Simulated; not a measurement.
# CaS (Oldhamite): converging the G0W0 gap

Aim: see how the G0W0 gap of CaS (Oldhamite) on PBE moves with empty bands and screening cutoff, and what each rung costs.

Method: G0W0 on PBE, plane waves, PAW; PAW set soft_1.

The database entry behind the starting cell differs from later determinations by our own check (0.1 to 0.3 % short, probably kX units), so it need not match the best structure at ambient conditions.

## (1) The starting structure

Symmetry: Fm-3m, No. 225, cubic system. Conventional cell: a = 5.686 Å, b = 5.686 Å, c = 5.686 Å, α = 90.00°, β = 90.00°, γ = 90.00°. Ca has 6 S at 2.84 Å nearest. S has 6 Ca at 2.84 Å nearest. Farther neighbours and most contacts between anions are not listed.

The cell and positions come from the Crystallography Open Database and are kept as given unless a step says otherwise.

## (2) 48 empty bands, screening to 60 eV

G0W0 replaces the xc potential by the self-energy, built once from these orbitals. Only a window of levels is corrected, while the sums run over the empty bands that the input names. This step takes PAW set soft_1 files.

The input, input.yaml:

```yaml
crystal:
  lattice:
    - [0.0, 2.843, 2.843]
    - [2.843, 0.0, 2.843]
    - [2.843, 2.843, 0.0]
  atoms:
    - { symbol: Ca, position: [0.0, 0.0, 0.0] }
    - { symbol: S, position: [0.5, 0.5, 0.5] }
kpoints:
  mp_grid: { grid: [6, 6, 6] }
hamiltonian:
  xc: pbe
  pseudopotentials: { kind: paw, paw: { folder: soft_1 } }
scf:
  occupations: { method: fixed }
gw:
  n_empty_bands: 48
  ecut_chi: 60
  qp_bands: [v2, c2]
  qp_kpoints: band_edges
  screening: { model: contour_deformation }
```

Started as:

```sh
$ dft run input.yaml --threads 24 --pin off --max-ram 82944MiB --backend cuda --events-out ev --progress --plain --runs-dir out --devices 1 --max-vram 78GiB
```

Numbers of over 12 decimals in the logs are rounded to 6 here.

Output:

```text
GPUs: using 1 of 1 available (devices: 1).
Engine: dft, aarch64-unknown-linux-gnu
Pseudopotentials: kind: paw
Pseudopotential: Ca, paw, valence charge 10, recommended cutoff 420 eV (normal), soft_1/Ca.paw
Pseudopotential: S, paw, valence charge 6, recommended cutoff 420 eV (normal), soft_1/S.paw
Functional definition: PBE
  parameter kappa = 0.804
  parameter beta = 0.066725
  exchange = pbe_x(kappa = kappa, mu = beta*pi^2/3)
  correlation = pbe_c(beta = beta)
device memory: the entry about to start is reckoned to put 0.4 GiB on a device that reports 182.5 GiB free (of which the cap on the GPU budget leaves the run 78.0 GiB)
GPU FFT provider: cuFFT
GPU libraries: cuBLAS 13.8.1, cuFFT 12.4.0, cuSOLVER 12.3.2
GPU matrix products: emulated (plane waves: as basis.precision tells), large ones in fixed point in workspaces of 1.00 GiB
Crystal: 2 atoms, lattice volume = 45.958 Å³
Basis set: ecut = 420 eV, 893 PW (Γ)
Bands: 12, of which v1, the nominal top of the filled ones, is band 8 counted from 1 (7 counted from 0)
Symmetry: 48 space group operations
Space group: Fm-3m (ITA 225), of the structure as read, at distance tolerance 3.6e-5 Å
k-points: 16 of 216
Non-local potential: Ca, projectors of the file, l = 0: 3, l = 1: 2, l = 2: 2
Non-local potential: S, projectors of the file, l = 0: 2, l = 1: 2, l = 2: 1
PAW form: soft (Blöchl's): semilocal exchange-correlation on the pseudo side does not see the compensation charge
PAW one-centre angular grid: Ca, 110 points (default); XC on 64 Gauss nodes
PAW one-centre angular grid: S, 110 points (default); XC on 64 Gauss nodes
Initial density: superposition of atomic densities (chi_scale 0.1, normalization cell, long waves kept (reshape's long-wave potential 0.00 eV rms))
Initial wavefunctions: pseudopotential atomic-orbital guess
GPU buffer pool allocated for 19683 grid points (all kernels)
GPU transforms: local potential and band sums: pruned to the plane-wave sphere, on 25×27×27
Functional: x = pbe(κ = 0.804, μ = 0.219515), c = pbe(β = 0.066725)
SCF iter   1: F=—  HF=-2723.533060 eV  |F-HF|=—  |Δ(HF+E_count)|=         —  Δρ=3.62e-2  dr2=8.05e-1  ethr=3.10e-3  ⟨swp⟩=4.2  Hψ=1094  notcnv=0  defer=10
preconditioner: auto → none  [insulator: Δε(μ)=1.700 eV  Ē_g=8.365 eV  n_scr=14 (ndim 8)  ℏωp=15.5 eV  f_vac=0.000  ε∞_Penn≈4.4]
SCF iter   2: F=—  HF=-2723.262792 eV  |F-HF|=—  |Δ(HF+E_count)|=   2.70e-1  Δρ=1.33e-2  dr2=1.09e-1  ethr=3.10e-3  ⟨swp⟩=3.2  Hψ=551  notcnv=0  defer=18
SCF iter   3: F=—  HF=-2723.256639 eV  |F-HF|=—  |Δ(HF+E_count)|=   6.15e-3  Δρ=6.42e-3  dr2=1.41e-2  ethr=6.79e-4  ⟨swp⟩=2.2  Hψ=292  notcnv=0  defer=26
SCF iter   4: F=—  HF=-2723.261346 eV  |F-HF|=—  |Δ(HF+E_count)|=   4.71e-3  Δρ=1.78e-3  dr2=1.15e-3  ethr=8.80e-5  ⟨swp⟩=2.7  Hψ=291  notcnv=0  defer=26
SCF iter   5: F=—  HF=-2723.262114 eV  |F-HF|=—  |Δ(HF+E_count)|=   7.68e-4  Δρ=1.35e-4  dr2=7.04e-6  ethr=7.17e-6  ⟨swp⟩=2.2  Hψ=286  notcnv=0  defer=28
SCF iter   6: F=—  HF=-2723.262121 eV  |F-HF|=—  |Δ(HF+E_count)|=   7.58e-6  Δρ=3.65e-5  dr2=9.10e-7  ethr=4.40e-8  ⟨swp⟩=2.0  Hψ=303  notcnv=0  defer=15
SCF iter   7: F=-2723.262121 eV  HF=-2723.262121 eV  |F-HF|=1.56e-8  |Δ(HF+E_count)|=   3.50e-7  Δρ=5.00e-6  dr2=1.74e-8  ethr=6.25e-10  ⟨swp⟩=4.2  Hψ=1221  notcnv=0
SCF 1 converged in 7 iterations: F = -2723.262121 eV  dr2 = 1.74e-8
  greatest PAW one-centre occupation: 0.995 electrons in one spin orbital (limit 2), on the Ca atom at site 0 (counted from 0), in its partial waves of l = 0
device memory: the entry about to start is reckoned to put 0.5 GiB on a device that reports 182.4 GiB free (of which the cap on the GPU budget leaves the run 78.0 GiB)
NSCF: frozen V_eff on 16 k-points, pencils in batches of 32, up to order 48
the band table was solved once the SCF had ended and its energy, with any forces and stress, was formed, with the checks that follow a solve (1301 applications of the Hamiltonian). They found nothing against the state; the energy, forces and stress were not computed again (output.eigenvalues in the input reference)
device memory: the entry about to start is reckoned to put 6.1 GiB on a device that reports 181.7 GiB free (of which the cap on the GPU budget leaves the run 78.0 GiB)
NSCF: frozen V_eff on 16 k-points
G₀W₀ screening: q 1/16
[... further progress lines ...]
device memory: the entry about to start is reckoned to put 0.3 GiB on a device that reports 182.4 GiB free (of which the cap on the GPU budget leaves the run 78.0 GiB)
NSCF: frozen V_eff on 1 k-points
device memory: the entry about to start is reckoned to put 0.3 GiB on a device that reports 182.4 GiB free (of which the cap on the GPU budget leaves the run 78.0 GiB)
NSCF: frozen V_eff on 1 k-points
SCF converged after 7 iterations
Free energy (F): -2723.262121 eV
Harris-Foulkes:  -2723.262121 eV  (|F-HF|=1.56e-8)
Internal energy: -2723.262121 eV  (E = F + TS)
E sigma→0 (E₀):  -2723.262121 eV
Fermi energy:    6.033850 eV
--- Per-component energies (eV) ---
  E_band       = -133.573345
  E_kinetic    = 361.523984
  E_local      = -829.237836  (includes V_loc(G=0)·N_el)
  E_nonlocal   = 124.209884
  E_hartree    = 267.717934
  E_xc         = -218.554442
  E_vxc        = -243.761077  (∫ρ·V_xc dr)
  E_paw        = -1473.787548  (= ΣΔE_a)
  E_vpaw       = -81.742010  (= ΣTr[D̂ρ^β])
  E_aug_tail   = -0.000005  (compensation charges beyond the density's cutoff)
  E_ewald      = -955.134092
  E_smearing   = -0.000000  (= −TS)
  E_closure    = 0.000000  (closes the sum)
  Σ components = -2723.262121   (vs F -2723.262121, Δ=0.00e0)
--- Band table (eV; the first three rows and the last of 16) ---
  k-point 0: bands = [... 4 lower, -5.3019, 6.0338, 6.0338, 6.0338, 10.1955, 10.1955, 10.1955, 10.2170]
  k-point 1: bands = [... 4 lower, -5.1150, 4.9879, 5.6647, 5.6647, 10.2108, 10.5855, 10.5855, 11.4424]
  k-point 2: bands = [... 4 lower, -4.7095, 3.5364, 5.1018, 5.1018, 10.5744, 11.5183, 11.5183, 12.7268]
  k-point 15: bands = [... 4 lower, -4.5869, 3.9666, 4.6238, 4.6470, 9.7036, 11.9419, 11.9484, 12.5720]
--- G₀W₀: contour deformation, 6 samples at zero and on the imaginary axis and 2 off it, 216 q-points, 48 empty bands' worth ---
  eigenvalues of the whole cell's RPA ε∞ on this k-mesh (on a slab, of 1 + 4πα/V) = 4.7118, 4.7118, 4.7118; static W/v taken at q = 0 is 0.212231
  bands read: the sum over 56 bands ends inside a degenerate multiplet in 3 slots, whose members it reads at an even weight; the widest, k=0: bands 56 to 58 (counted from 1) at 1/3 each
  gw.qp_kpoints: band_edges: 11 of 16 stored k-points solved, in 2 passes; an edge of the gap read off the rows below is read off those points alone
    valence top: of the k-points left out ik 8 came nearest to being solved in a further pass, in band 8 (counted from 1, as in the quasiparticle table): it holds the edge there only if its correction is more favourable than any solved in that band by at least 0.729 eV; those differ by 0.158 eV
    conduction bottom: of the k-points left out ik 13 came nearest to being solved in a further pass, in band 9 (counted from 1, as in the quasiparticle table): it holds the edge there only if its correction is more favourable than any solved in that band by at least 1.105 eV; those differ by 1.016 eV
  `?` marks the rows in doubt; gw_qp.tsv's column doubts and the gw_qp event give each row's grounds
    ik  band        ε_KS         Σx   Σc(E_QP)       V_xc       Z   E_QP_lin       E_QP  E_QP is
     0     7      6.0338   -18.0714     2.3385   -15.1804  0.7724     5.4774     5.4814  root
     0     8      6.0338   -18.0714     2.3385   -15.1804  0.7724     5.4774     5.4814  root
     0     9     10.1955    -6.6373    -4.5674   -12.7104  0.7898    11.7400    11.7012  root
     0    10     10.1955    -6.6373    -4.5674   -12.7104  0.7898    11.7400    11.7012  root
     1     7      5.6647   -17.6912     2.3526   -14.7916  0.7696     5.1137     5.1178  root
     1     8      5.6647   -17.6912     2.3526   -14.7916  0.7696     5.1137     5.1178  root
     1     9     10.2108    -6.4166    -4.3528   -12.0129  0.7941    11.4788    11.4542  root
     1    10     10.5855    -6.8477    -4.7272   -13.1628  0.7848    12.2203    12.1734  root
     2     7      5.1018   -17.4066     2.4939   -14.3380  0.7633     4.5220     4.5271  root
     2     8      5.1018   -17.4066     2.4939   -14.3380  0.7633     4.5220     4.5271  root
     2     9     10.5744    -6.0564    -4.2054   -11.2861  0.7956    11.6151    11.5987  root
     2    10     11.5183    -7.3444    -5.2204   -14.3720  0.7696    13.4041    13.3255  root
     3     7      4.8715   -17.3517     2.5762   -14.1832  0.7602     4.2734     4.2792  root
     3     8      4.8715   -17.3517     2.5762   -14.1832  0.7602     4.2734     4.2792  root
     3     9     11.2566    -5.1842    -3.7758    -9.4502  0.8039    11.7501    11.7467  root
     3    10     12.1094    -8.1130    -5.5191   -15.4975  0.7539    14.0751    13.9748  root ?
     4     7      5.7173   -17.7549     2.3762   -14.7915  0.7705     5.1254     5.1301  root
     4     8      5.7173   -17.7549     2.3762   -14.7915  0.7705     5.1254     5.1301  root
     4     9      9.6086    -6.1743    -4.2811   -11.7427  0.7969    10.9208    10.8958  root
     4    10     10.8211    -7.3366    -4.1756   -12.5973  0.7982    11.9230    11.9062  root
     5     7      5.1281   -17.3223     2.4854   -14.2167  0.7650     4.5020     4.5079  root
     5     8      5.3209   -17.5640     2.4715   -14.4852  0.7665     4.7081     4.7136  root
     5     9      9.6948    -6.3324    -4.1988   -11.7466  0.7963    10.9323    10.9102  root
     5    10     11.5947    -8.2271    -4.8997   -15.0726  0.7790    13.6188    13.5406  root
     9     7      5.3405   -17.7257     2.5329   -14.5356  0.7669     4.6769     4.6833  root
[...]
14     7      4.3829   -17.0804     2.7803   -13.5421  0.7570     3.6141     3.6249  root
    14     8      4.7876   -17.4166     2.6569   -14.0995  0.7597     4.1200     4.1274  root
    14     9     10.9343    -7.0415    -4.6213   -13.0928  0.7810    12.4039    12.3642  root
    14    10     11.0583    -7.0161    -4.7523   -13.2534  0.7782    12.5882    12.5432  root
    15     7      4.6238   -17.0991     2.6759   -13.6784  0.7610     3.8694     3.8790  root
    15     8      4.6470   -17.2908     2.6880   -13.8980  0.7582     3.9335     3.9422  root
    15     9      9.7036    -6.6787    -4.1214   -11.9905  0.7942    10.9152    10.8939  root
    15    10     11.9419    -7.9904    -4.7558   -14.4947  0.7837    13.7486    13.6903  root
```

Elapsed: 3.6 s, on 1 × NVIDIA GB200 (shared by 2 runs) with 24 threads of Arm Neoverse V2, shared host; peak memory 1.1 GiB.

Reading the cycles: dr2 is the Hartree energy of the density residual (eV), the measure of convergence; HF is the Harris–Foulkes estimate of the energy, which meets the free energy F at convergence.

This step gave:

| Item | Value |
| --- | --- |
| bands summed | 56 |
| RPA ε∞ on this mesh (eigenvalues) | 4.712, 4.712, 4.712 |
| plane waves in the screening matrix | 59 |
| q-points in the mesh | 216 |
| G0W0 gap on the mesh | 3.882 eV |
| k of the valence top | 0, 0, 0 |
| k of the conduction bottom | 0, -0.5, -0.5 |
| starting gap on the mesh | 2.350 eV |
| Z at the valence top | 0.7724 |
| Z at the conduction bottom | 0.8070 |
| least direct G0W0 gap on the computed points | 4.827 eV |

The gap on the mesh goes from 2.35 eV to 3.88 eV, a correction of +1.53 eV. Between the two edge states, bare exchange in place of the xc potential would open the gap by 7.67 eV, and correlation takes back 6.13 eV.

## (3) 137 empty bands, screening to 120 eV

Another rung: the empty bands reach about as high as the screening cutoff, so the two stay in balance.

Edit input.yaml of step 2 so:

```diff
@@ -16,4 +16,4 @@
 gw:
-  n_empty_bands: 48
-  ecut_chi: 60
+  n_empty_bands: 137
+  ecut_chi: 120
   qp_bands: [v2, c2]
```

Output:

```text
GPUs: using 1 of 1 available (devices: 1).
[...]
GPU FFT provider: cuFFT
GPU libraries: cuBLAS 13.8.1, cuFFT 12.4.0, cuSOLVER 12.3.2
[...]
Crystal: 2 atoms, lattice volume = 45.958 Å³
Basis set: ecut = 420 eV, 893 PW (Γ)
Bands: 12, of which v1, the nominal top of the filled ones, is band 8 counted from 1 (7 counted from 0)
Symmetry: 48 space group operations
[...]
k-points: 16 of 216
[...]
GPU buffer pool allocated for 19683 grid points (all kernels)
[...]
SCF iter   1: F=—  HF=-2723.533060 eV  |F-HF|=—  |Δ(HF+E_count)|=         —  Δρ=3.62e-2  dr2=8.05e-1  ethr=3.10e-3  ⟨swp⟩=4.2  Hψ=1094  notcnv=0  defer=10
[...]
SCF iter   7: F=-2723.262121 eV  HF=-2723.262121 eV  |F-HF|=1.56e-8  |Δ(HF+E_count)|=   3.50e-7  Δρ=5.00e-6  dr2=1.74e-8  ethr=6.25e-10  ⟨swp⟩=4.2  Hψ=1221  notcnv=0
SCF 1 converged in 7 iterations: F = -2723.262121 eV  dr2 = 1.74e-8
[...]
NSCF: frozen V_eff on 16 k-points, pencils in batches of 32, up to order 48
[...]
NSCF: frozen V_eff on 16 k-points
G₀W₀ screening: q 1/16
[... further progress lines ...]
[...]
SCF converged after 7 iterations
Free energy (F): -2723.262121 eV
[...]
Internal energy: -2723.262121 eV  (E = F + TS)
E sigma→0 (E₀):  -2723.262121 eV
Fermi energy:    6.033850 eV
[...]
--- Band table (eV; the first three rows and the last of 16) ---
  k-point 0: bands = [... 4 lower, -5.3019, 6.0338, 6.0338, 6.0338, 10.1955, 10.1955, 10.1955, 10.2170]
  k-point 1: bands = [... 4 lower, -5.1150, 4.9879, 5.6647, 5.6647, 10.2108, 10.5855, 10.5855, 11.4424]
  k-point 2: bands = [... 4 lower, -4.7095, 3.5364, 5.1018, 5.1018, 10.5744, 11.5183, 11.5183, 12.7268]
  k-point 15: bands = [... 4 lower, -4.5869, 3.9666, 4.6238, 4.6470, 9.7036, 11.9419, 11.9484, 12.5720]
[...]
0     7      6.0338   -18.0714     1.9731   -15.1804  0.7664     5.1046     5.1160  root
     0     8      6.0338   -18.0714     1.9731   -15.1804  0.7664     5.1046     5.1160  root
     0     9     10.1955    -6.6373    -4.7846   -12.7104  0.7876    11.5115    11.4840  root
     0    10     10.1955    -6.6373    -4.7846   -12.7104  0.7876    11.5115    11.4840  root
     1     7      5.6647   -17.6912     2.0070   -14.7916  0.7639     4.7607     4.7722  root
     1     8      5.6647   -17.6912     2.0070   -14.7916  0.7639     4.7607     4.7722  root
     1     9     10.2108    -6.4166    -4.5577   -12.0129  0.7919    11.2659    11.2494  root
     1    10     10.5855    -6.8477    -4.9544   -13.1628  0.7824    11.9795    11.9462  root
[...]
15     7      4.6238   -17.0991     2.3913   -13.6784  0.7561     3.5750     3.5944  root
    15     8      4.6470   -17.2908     2.3937   -13.8980  0.7533     3.6295     3.6479  root
    15     9      9.7036    -6.6787    -4.3404   -11.9905  0.7917    10.6887    10.6750  root
    15    10     11.9419    -7.9904    -5.0409   -14.4947  0.7800    13.4440    13.4052  root
```

It took 4.2 s on 1 × NVIDIA GB200 (shared by 2 runs) with 24 threads; peak memory 1.2 GiB.

Numbers from this step:

```yaml
bands_summed: 145
rpa_eps_infinity_on_this_mesh_eigenvalues: 4.705, 4.705, 4.705
plane_waves_in_the_screening_matrix: 137
q_points_in_the_mesh: 216
g0w0_gap_on_the_mesh: 4.077 eV
k_of_the_valence_top: 0, 0, 0
k_of_the_conduction_bottom: 0, -0.5, -0.5
starting_gap_on_the_mesh: 2.350 eV
z_at_the_valence_top: 0.7664
z_at_the_conduction_bottom: 0.8054
least_direct_g0w0_gap_on_the_computed_points: 4.980 eV
```

Against the run with 6×6×6 mesh, 48 empty bands, screening to 60 eV, PAW set soft_1 files, the gap moves by +0.19 eV.

## (4) 295 empty bands, screening to 200 eV

Edit input.yaml of step 3 so:

```diff
@@ -16,4 +16,4 @@
 gw:
-  n_empty_bands: 137
-  ecut_chi: 120
+  n_empty_bands: 295
+  ecut_chi: 200.0
   qp_bands: [v2, c2]
```

Output:

```text
GPUs: using 1 of 1 available (devices: 1).
[...]
GPU FFT provider: cuFFT
GPU libraries: cuBLAS 13.8.1, cuFFT 12.4.0, cuSOLVER 12.3.2
[...]
Crystal: 2 atoms, lattice volume = 45.958 Å³
Basis set: ecut = 420 eV, 893 PW (Γ)
Bands: 12, of which v1, the nominal top of the filled ones, is band 8 counted from 1 (7 counted from 0)
Symmetry: 48 space group operations
[...]
k-points: 16 of 216
[...]
1    10     10.5855    -6.8477    -5.0537   -13.1628  0.7815    11.8751    11.8469  root
[...]
15     7      4.6238   -17.0991     2.2537   -13.6784  0.7552     3.4313     3.4568  root
    15     8      4.6470   -17.2908     2.2527   -13.8980  0.7524     3.4823     3.5069  root
    15     9      9.7036    -6.6787    -4.4365   -11.9905  0.7909    10.5898    10.5789  root
    15    10     11.9419    -7.9904    -5.1644   -14.4947  0.7786    13.3137    13.2817  root
[key lines of the parts left out:]
SCF converged after 7 iterations
Free energy (F): -2723.262121 eV
Fermi energy:    6.033850 eV
```

Elapsed: 5.8 s, on 1 × NVIDIA GB200 (shared by 2 runs) with 24 threads; peak memory 1.3 GiB; 19 s of CPU time.

Numbers from this step:

```
bands summed                                 : 303
RPA ε∞ on this mesh (eigenvalues)            : 4.703, 4.703, 4.703
plane waves in the screening matrix          : 283
G0W0 gap on the mesh                         : 4.186 eV
k of the valence top                         : 0, 0, 0
k of the conduction bottom                   : 0, -0.5, -0.5
starting gap on the mesh                     : 2.350 eV
least direct G0W0 gap on the computed points : 5.068 eV
```

Against the run with 6×6×6 mesh, 137 empty bands, screening to 120 eV, PAW set soft_1 files, the gap moves by +0.11 eV.

## (5) Changing the k mesh: 4×4×4 mesh, 137 empty bands, screening to 120 eV, PAW set soft_1 files

Only the mesh changes. It samples the long-range screening, which converges on its own terms. Bands and cutoff differ from the step before, so it is read against an earlier run that matches them.

Edit input.yaml of step 4 so:

```diff
@@ -9,3 +9,3 @@
 kpoints:
-  mp_grid: { grid: [6, 6, 6] }
+  mp_grid: { grid: [4, 4, 4] }
 hamiltonian:
@@ -16,4 +16,4 @@
 gw:
-  n_empty_bands: 295
-  ecut_chi: 200.0
+  n_empty_bands: 137
+  ecut_chi: 120
   qp_bands: [v2, c2]
```

Output:

```text
GPUs: using 1 of 1 available (devices: 1).
[...]
GPU FFT provider: cuFFT
GPU libraries: cuBLAS 13.8.1, cuFFT 12.4.0, cuSOLVER 12.3.2
[...]
Crystal: 2 atoms, lattice volume = 45.958 Å³
Basis set: ecut = 420 eV, 893 PW (Γ)
Bands: 12, of which v1, the nominal top of the filled ones, is band 8 counted from 1 (7 counted from 0)
Symmetry: 48 space group operations
[...]
k-points: 8 of 64
[...]
1    10     11.0053    -7.0302    -5.1993   -13.6556  0.7740    12.4731    12.4314  root
[...]
7     7      4.2523   -17.0554     2.5948   -13.4002  0.7507     3.1687     3.1919  root
     7     8      4.4857   -17.1940     2.4699   -13.7307  0.7502     3.4730     3.4923  root
     7     9     10.8633    -7.1280    -4.9117   -13.2337  0.7751    12.0854    12.0573  root
     7    10     10.8633    -7.1280    -4.9117   -13.2337  0.7751    12.0854    12.0573  root
[key lines of the parts left out:]
SCF converged after 7 iterations
Free energy (F): -2723.251399 eV
Fermi energy:    6.043228 eV
```

It took 2 s on 1 × NVIDIA GB200 (shared by 2 runs) with 24 threads; peak memory 1.2 GiB.

This step gave:

```yaml
bands_summed: 145
rpa_eps_infinity_on_this_mesh_eigenvalues: 5.044, 5.044, 5.044
plane_waves_in_the_screening_matrix: 137
g0w0_gap_on_the_mesh: 4.052 eV
k_of_the_valence_top: 0, 0, 0
k_of_the_conduction_bottom: 0, -0.5, -0.5
starting_gap_on_the_mesh: 2.342 eV
least_direct_g0w0_gap_on_the_computed_points: 4.953 eV
```

Against the run with 6×6×6 mesh, 137 empty bands, screening to 120 eV, PAW set soft_1 files, the gap moves by −0.03 eV.

(Part 1 of 2 ends here.)

[Paths, hosts, dates, memory and timing lines, banners, echoed tables and standing remarks are left out of the program output.]

[Logs are printed without paths, hosts, clocks, repeated set-up lines and the standing remarks that a program may print on its own settings, such as how far it seeks lower states.]

[Runs of the session that timed out or met a known fault of the program may be left out.]

[Cells called generated may have been cut or substituted from an entry of the Crystallography Open Database or the Materials Project.]

[Hosts, paths, dates, database ids (printed as entryN), source tags and the programs' standing remarks are cut or masked in the printed files.]
